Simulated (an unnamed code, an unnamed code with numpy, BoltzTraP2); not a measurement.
## BN: Seebeck coefficient, 600 K against p-type doping, fitted and tested on a withheld row

System: BN, 1 B and 1 N in the cell, space group R3m. Cell as run: a = 3.530, b = 3.530, c = 3.530 Å, angles 41.3, 41.3, 41.3°, 2 atoms. From the study “Band extrema and thermoelectric coefficients of BN”.

Method: DFT LDA, scalar-relativistic, plane waves, PAW (unnamed code). Settings shared by all rows: cutoff 420 eV. Semilocal functionals usually give gaps that are too small, and light masses that are too light along with them.

Boltzmann transport in rigid bands with a constant relaxation time, without phonon drag. Mean of the diagonal.

Results; the value marked ? is withheld:

| p-type doping (cm⁻³) | Seebeck coefficient, 600 K (μV/K) |
| --- | --- |
| 1.000e17 | ? |
| 1.000e18 | 757.0 |
| 3.000e18 | 662.4 |
| 1.000e19 | 558.6 |
| 3.000e19 | 464.0 |
| 1.000e20 | 360.4 |
| 3.000e20 | 266.1 |
| 1.000e21 | 164.9 |

**Question.** Fit the rows given and predict the Seebeck coefficient, 600 K at p-type doping = 1.000e17 cm⁻³.

**Law.** For a non-degenerate semiconductor the Seebeck coefficient moves by (k/e) ln 10 = 198 μV/K for each decade of carriers, a straight line in log10 n. Only rows with |S| over 200 μV/K (a picked bound, near the onset of degeneracy) and past any maximum of |S| are used. In symbols, S = c0 + c1 log10 n, with Seebeck coefficient, 600 K in μV/K.

**Fit.** Least squares on 6 rows: the means are 19.2385 for log10 n and 511.417 for the value; the sums about the means are Sxx = 4.34129 and Sxy = -860.515. So c1 = Sxy/Sxx = -198.216 and c0 = 511.417 − c1 × 19.2385 = 4324.8.

| p-type doping (cm⁻³) | log10 n | computed | fit | computed − fit |
| --- | --- | --- | --- | --- |
| 1.000e18 | 18 | 757.0 | 756.91 | 0.09 |
| 3.000e18 | 18.477 | 662.4 | 662.36 | 0.04 |
| 1.000e19 | 19 | 558.6 | 558.70 | -0.10 |
| 3.000e19 | 19.477 | 464.0 | 464.15 | -0.15 |
| 1.000e20 | 20 | 360.4 | 360.48 | -0.08 |
| 3.000e20 | 20.477 | 266.1 | 265.93 | 0.17 |

The slope is -198 μV/K a decade, 100 % of the non-degenerate 198.

**Prediction.** At p-type doping = 1.000e17 cm⁻³, log10 n = 17, so the law predicts 955.13 μV/K. The computed value is 955.4 μV/K, 0.27 above the prediction (under 0.1 % of it). The row lies beyond the fitted rows, so this is an extrapolation. The miss is 2.4 times the rms residual of the fit, 0.11.

Wall times in the study that this comes from, which may hold more runs than are used here (unnamed code, LDA, BN, 2 atoms, cutoff 420 eV), all on 2 threads of Arm Neoverse V2, shared host:

| run | k-mesh | dense mesh | runs | wall time |
| --- | --- | --- | --- | --- |
| SCF | 9×9×9 | – | 1 | 0.6 s |
| cell relaxation | 12×12×12 | – | 2 | 7.2 to 13 s each |
| SCF, dense-mesh levels and bands, from a saved state | 12×12×12 | 15×15×15 | 1 | 3.6 s |
| SCF and states at listed k-points, from a saved state | 12×12×12 | – | 3 | 2 to 2.3 s each |

[Hosts, paths, dates, database ids (printed as entryN), source tags and the programs' standing remarks are cut or masked in the printed files.]
